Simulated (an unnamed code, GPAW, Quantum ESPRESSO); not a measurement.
# Angle-resolved view of monolayer LiC12

Wanted: the bands by layer, the work function or ionisation potential, and valence spectra of monolayer LiC12.

Calculated with the unnamed code, Quantum ESPRESSO 7.5 and GPAW 26.7.0; DFT, LDA, plane-wave PAW, default files, scalar-relativistic, in the first sound run; inputs show where later runs differ.

**1. Set-up**

The structure is hexagonal, space group P6/mmm (No. 191). Conventional cell: a = 4.279 Å, b = 4.279 Å, c = 7.027 Å, α = 90.00°, β = 90.00°, γ = 120.00°. Nearest to C lie 3 C at 1.43 Å and 1 Li at 2.34 Å. Li has 12 C at 2.34 Å nearest. Farther neighbours are not listed.

**2. The crystal that the slab is cut from**

The crystal itself, as given and without relaxation, is the reference for what the surface changes.

input.yaml reads:

```yaml
crystal:
  lattice:
    - [4.2791361103, 0.0, 0.0]
    - [-2.1395680552, 3.7058405778, 0.0]
    - [0.0, 0.0, 7.02696526]
  atoms:
    - { symbol: C, position: [0.0, 0.33318053, 0.26447031] }
    - { symbol: C, position: [0.33318053, 0.0, 0.26447031] }
    - { symbol: C, position: [0.66681947, 0.66681947, 0.26447031] }
    - { symbol: C, position: [0.0, 0.66681947, 0.26447031] }
    - { symbol: C, position: [0.66681947, 0.0, 0.26447031] }
    - { symbol: C, position: [0.33318053, 0.33318053, 0.26447031] }
    - { symbol: C, position: [0.0, 0.66681947, 0.73552969] }
    - { symbol: C, position: [0.66681947, 0.0, 0.73552969] }
    - { symbol: C, position: [0.33318053, 0.33318053, 0.73552969] }
    - { symbol: C, position: [0.0, 0.33318053, 0.73552969] }
    - { symbol: C, position: [0.33318053, 0.0, 0.73552969] }
    - { symbol: C, position: [0.66681947, 0.66681947, 0.73552969] }
    - { symbol: Li, position: [0.0, 0.0, 0.0] }
kpoints:
  mp_grid: { grid: [12, 12, 6] }
scf:
  occupations: { method: fermi_dirac, width: 0.05 }
  n_extra_bands: 12
hamiltonian:
  xc: lda
  pseudopotentials: { kind: paw }
output:
  forces: true
  stress: true
  efg: { contact_densities: true }
  dos:
    projected: true
    de: 0.05
    e_range: [-30, 12]
    nscf_kmesh: { grid: [18, 18, 8] }
```

The run is started by

```sh
> dft run input.yaml --threads 4 --pin off --max-ram 12288MiB --backend cpu --events-out ev --progress --plain --runs-dir out
```

Numbers of over 12 decimals in the logs are rounded to 6 here.

What it wrote:

```text
scf.n_extra_bands = 12 over 26 filled bands (N_el = 51.0): the run solves 38 bands
Engine: dft, x86_64-unknown-linux-gnu
Pseudopotentials: kind: paw
Pseudopotential: C, paw, valence charge 4, recommended cutoff 420 eV (normal), C.paw
Pseudopotential: Li, paw, valence charge 3, recommended cutoff 420 eV (normal), Li.paw
Functional definition: SPW92
  exchange = slater_x
  correlation = pw_c
Crystal: 13 atoms, lattice volume = 111.432 Å³
Basis set: ecut = 420 eV, 2177 PW (Γ)
Bands: 38, of which v1, the nominal top of the filled ones, is band 26 counted from 1 (25 counted from 0)
Symmetry: 24 space group operations
Space group: P6/mmm (ITA 191), of the structure as read, at distance tolerance 4.8e-5 Å
k-points: 76 of 864
Non-local potential: C, projectors of the file, l = 0: 2, l = 1: 2, l = 2: 1
Non-local potential: Li, projectors of the file, l = 0: 3, l = 1: 2, l = 2: 1
PAW form: soft (Blöchl's): semilocal exchange-correlation on the pseudo side does not see the compensation charge
PAW frozen core: C, regenerated for the run's functional, and the local potential with it (the file was generated under x = pbe(κ = 0.804, μ = 0.219515), c = pbe(β = 0.066725))
PAW one-centre angular grid: C, 110 points (default); XC on 64 Gauss nodes
PAW one-centre angular grid: Li, 110 points (default); XC on 64 Gauss nodes
Initial density: superposition of atomic densities (neutral atoms: chi_scale 0, normalization atom), corrected by the library's trained network
Initial wavefunctions: pseudopotential atomic-orbital guess
Functional: x = slater, c = lda
SCF iter   1: F=—  HF=-3117.930068 eV  |F-HF|=—  |Δ(HF+E_count)|=         —  Δρ=6.99e-3  dr2=6.03e-2  ethr=1.77e-3  ⟨swp⟩=9.1  Hψ=15549  notcnv=0  defer=84
preconditioner: auto → LDOS  [metal: Δε(μ)=0.027 eV  Ē_g=15.270 eV  σ=0.050 eV  W_gap=0.13  n_scr=22 (ndim 8)  ℏωp=24.6 eV  f_vac=0.022  D(μ)=2.30/eV (n_scr^D=22)  β→1.0]
SCF iter   2: F=—  HF=-3117.913952 eV  |F-HF|=—  |Δ(HF+E_count)|=   1.61e-2  Δρ=2.47e-3  dr2=8.77e-3  ethr=1.18e-4  ⟨swp⟩=2.8  Hψ=6150  notcnv=0  defer=377
SCF iter   3: F=—  HF=-3117.911301 eV  |F-HF|=—  |Δ(HF+E_count)|=   2.65e-3  Δρ=5.55e-4  dr2=8.49e-4  ethr=1.72e-5  ⟨swp⟩=2.0  Hψ=4611  notcnv=0  defer=377
SCF iter   4: F=—  HF=-3117.911074 eV  |F-HF|=—  |Δ(HF+E_count)|=   2.27e-4  Δρ=1.34e-4  dr2=3.11e-5  ethr=1.66e-6  ⟨swp⟩=2.0  Hψ=3682  notcnv=0  defer=377
SCF iter   5: F=—  HF=-3117.911064 eV  |F-HF|=—  |Δ(HF+E_count)|=   9.48e-6  Δρ=3.00e-5  dr2=1.24e-6  ethr=6.11e-8  ⟨swp⟩=2.0  Hψ=4577  notcnv=0  defer=377
SCF iter   6: F=-3117.911064 eV  HF=-3117.911064 eV  |F-HF|=2.87e-8  |Δ(HF+E_count)|=   4.35e-7  Δρ=4.95e-6  dr2=4.82e-8  ethr=1.96e-10  ⟨swp⟩=15.4  Hψ=16914  notcnv=0
SCF 1 converged in 6 iterations: F = -3117.911064 eV  dr2 = 4.82e-8
  greatest PAW one-centre occupation: 1.000 electrons in one spin orbital (limit 2), on the Li atom at site 12 (counted from 0), in its partial waves of l = 0
NSCF: frozen V_eff on 185 k-points
SCF converged after 6 iterations
Free energy (F): -3117.911064 eV
Harris-Foulkes:  -3117.911064 eV  (|F-HF|=2.87e-8)
Internal energy: -3117.893078 eV  (E = F + TS)
E sigma→0 (E₀):  -3117.902071 eV
Entropy (-TS):   -0.017985 eV (-1.383 meV/atom)
Fermi energy:    7.954888 eV
--- Per-component energies (eV) ---
  E_band       = -173.142220
  E_kinetic    = 1119.741198
  E_local      = -1961.820255  (includes V_loc(G=0)·N_el)
  E_nonlocal   = 306.887097
  E_hartree    = 596.088147
  E_xc         = -583.420179
  E_vxc        = -726.179869  (∫ρ·V_xc dr)
  E_paw        = -1121.508826  (= ΣΔE_a)
  E_vpaw       = -103.950436  (= ΣTr[D̂ρ^β])
  E_aug_tail   = 0.000113  (compensation charges beyond the density's cutoff)
  E_ewald      = -1474.614363
  E_core_change = 0.753990  (= ΣΔE_core)
  E_smearing   = -0.017985  (= −TS)
  E_closure    = -0.000000  (closes the sum)
  Σ components = -3117.911064   (vs F -3117.911064, Δ=0.00e0)
--- Forces (eV/Å), atoms counted from 1 ---
  atom   1  C     -0.00112825     0.00195418    -0.00413526
  atom   2  C      0.00225650     0.00000000    -0.00413526
  atom   3  C     -0.00112825    -0.00195418    -0.00413526
  atom   4  C      0.00112825    -0.00195418    -0.00413526
  atom   5  C     -0.00225650    -0.00000000    -0.00413526
  atom   6  C      0.00112825     0.00195418    -0.00413526
  atom   7  C      0.00112825    -0.00195418     0.00413526
  atom   8  C     -0.00225650    -0.00000000     0.00413526
  atom   9  C      0.00112825     0.00195418     0.00413526
  atom  10  C     -0.00112825     0.00195418     0.00413526
  atom  11  C      0.00225650     0.00000000     0.00413526
  atom  12  C     -0.00112825    -0.00195418     0.00413526
  atom  13  Li    -0.00000000     0.00000000     0.00000000
  max |Σ_I F_I| component: 2.34e-17 eV/Å
--- Stress (GPa, compression-positive) ---
       -5.698334       0.000000      -0.000000
        0.000000      -5.698334      -0.000000
       -0.000000      -0.000000      -1.439080
  P = ⅓ Tr σ = -4.2786 GPa (-42.786 kbar)
--- PAW observables at the nuclei: V_zz in 10²¹ V/m², potentials from the cell's mean, atoms counted from 1 ---
  atom   1  C  V_zz =    +1.810765   η = 0.0093   by run symmetry: allowed
            electrostatic potential = -413.072273 V   contact ρ = 850.284536 e/Å³
  atom   2  C  V_zz =    +1.810765   η = 0.0093   by run symmetry: allowed
            electrostatic potential = -413.072273 V   contact ρ = 850.284536 e/Å³
  atom   3  C  V_zz =    +1.810765   η = 0.0093   by run symmetry: allowed
            electrostatic potential = -413.072273 V   contact ρ = 850.284536 e/Å³
  atom   4  C  V_zz =    +1.810765   η = 0.0093   by run symmetry: allowed
            electrostatic potential = -413.072273 V   contact ρ = 850.284536 e/Å³
  atom   5  C  V_zz =    +1.810765   η = 0.0093   by run symmetry: allowed
            electrostatic potential = -413.072273 V   contact ρ = 850.284536 e/Å³
  atom   6  C  V_zz =    +1.810765   η = 0.0093   by run symmetry: allowed
            electrostatic potential = -413.072273 V   contact ρ = 850.284536 e/Å³
  atom   7  C  V_zz =    +1.810765   η = 0.0093   by run symmetry: allowed
            electrostatic potential = -413.072273 V   contact ρ = 850.284536 e/Å³
  atom   8  C  V_zz =    +1.810765   η = 0.0093   by run symmetry: allowed
            electrostatic potential = -413.072273 V   contact ρ = 850.284536 e/Å³
  atom   9  C  V_zz =    +1.810765   η = 0.0093   by run symmetry: allowed
            electrostatic potential = -413.072273 V   contact ρ = 850.284536 e/Å³
  atom  10  C  V_zz =    +1.810765   η = 0.0093   by run symmetry: allowed
            electrostatic potential = -413.072273 V   contact ρ = 850.284536 e/Å³
  atom  11  C  V_zz =    +1.810765   η = 0.0093   by run symmetry: allowed
            electrostatic potential = -413.072273 V   contact ρ = 850.284536 e/Å³
  atom  12  C  V_zz =    +1.810765   η = 0.0093   by run symmetry: allowed
            electrostatic potential = -413.072273 V   contact ρ = 850.284536 e/Å³
  atom  13  Li V_zz =    +0.070129   η = 0.0000   by run symmetry: allowed
            electrostatic potential = -166.229692 V   contact ρ = 91.187922 e/Å³
--- Band table (eV; the first three rows and the last of 76) ---
  k-point 0: bands = [... 22 lower, 5.8669, 6.2932, 6.2932, 7.2852, 7.2852, 7.4885, 7.4885, 9.9221, ... 8 higher]
  k-point 1: bands = [... 22 lower, 5.9479, 6.3607, 6.3607, 7.1715, 7.1715, 7.4005, 7.4005, 10.1926, ... 8 higher]
  k-point 2: bands = [... 22 lower, 6.1768, 6.5458, 6.5458, 6.8790, 6.8790, 7.1749, 7.1749, 10.9056, ... 8 higher]
  k-point 75: bands = [... 22 lower, 2.1757, 2.1757, 2.2822, 11.4648, 11.5004, 11.5004, 11.5782, 11.5782, ... 8 higher]
```

The job ended after 9.4 s (4 threads of Intel Xeon Platinum 8488C (Sapphire Rapids), shared host; peak memory 0.68 GiB).

Numbers from this step:

| Property | Result |
| --- | --- |
| free energy | -3117.9111 eV |
| energy at zero smearing | -3117.9021 eV |
| smearing term TS | 0.01799 eV |
| Fermi energy | 7.955 eV |
| symmetry operations | 24 |
| pressure | -4.279 GPa |
| zero of energy | Fermi level |
| share of occupied states in no projected shell | 0.0049 of the occupied states in the window |
| DOS at the Fermi level | 1.843 states/eV/cell |

Recipe: projected DOS times atomic cross section and asymmetry factor (unpolarised light, 54.7° from the beam), occupied states only, Fermi edge at 300 K, a Lorentzian width of 0.05 eV growing by 0.08 eV per eV of binding energy, and a resolution of 0.1 eV. Curves are cut 10 eV under the photon energy, above any shell that the free atom's threshold puts out of reach, or at the lower edge of the window: 11.2 eV at 21.2 eV, 21.9 eV at 60 eV, 21.9 eV at 100 eV, 21.9 eV at 1486.7 eV and 21.9 eV at 9251.7 eV. Matrix elements of the solid and inelastic losses aren't modelled, nor non-dipole terms, which matter above 3 keV.

How the area divides among the shells (%):

```csv
shell,21.2 eV,60 eV,100 eV,1486.7 eV,9251.7 eV
C 2s,1.2,24.6,39.2,90.0,98.2
C 2p,98.7,75.3,60.7,9.9,1.8
```

At this lattice the functional leaves a pressure of -4.3 GPa, which narrows the bands against the functional's own equilibrium. At the Fermi level the DOS is 1.84 states/eV a cell, and on the broadened curves C 2p holds 95 % of the total there.

(Part 1 of 9 ends here.)

[Logs are printed without paths, hosts, clocks, repeated set-up lines and the standing remarks that a program may print on its own settings, such as how far it seeks lower states.]

[Hosts, paths, dates, database ids (printed as entryN), source tags and the programs' standing remarks are cut or masked in the printed files.]

[Maps of the electrostatic potential energy from the unnamed code leave out the sawtooth potential of an applied field or a dipole correction, so their vacuum need not be flat; work functions include it.]
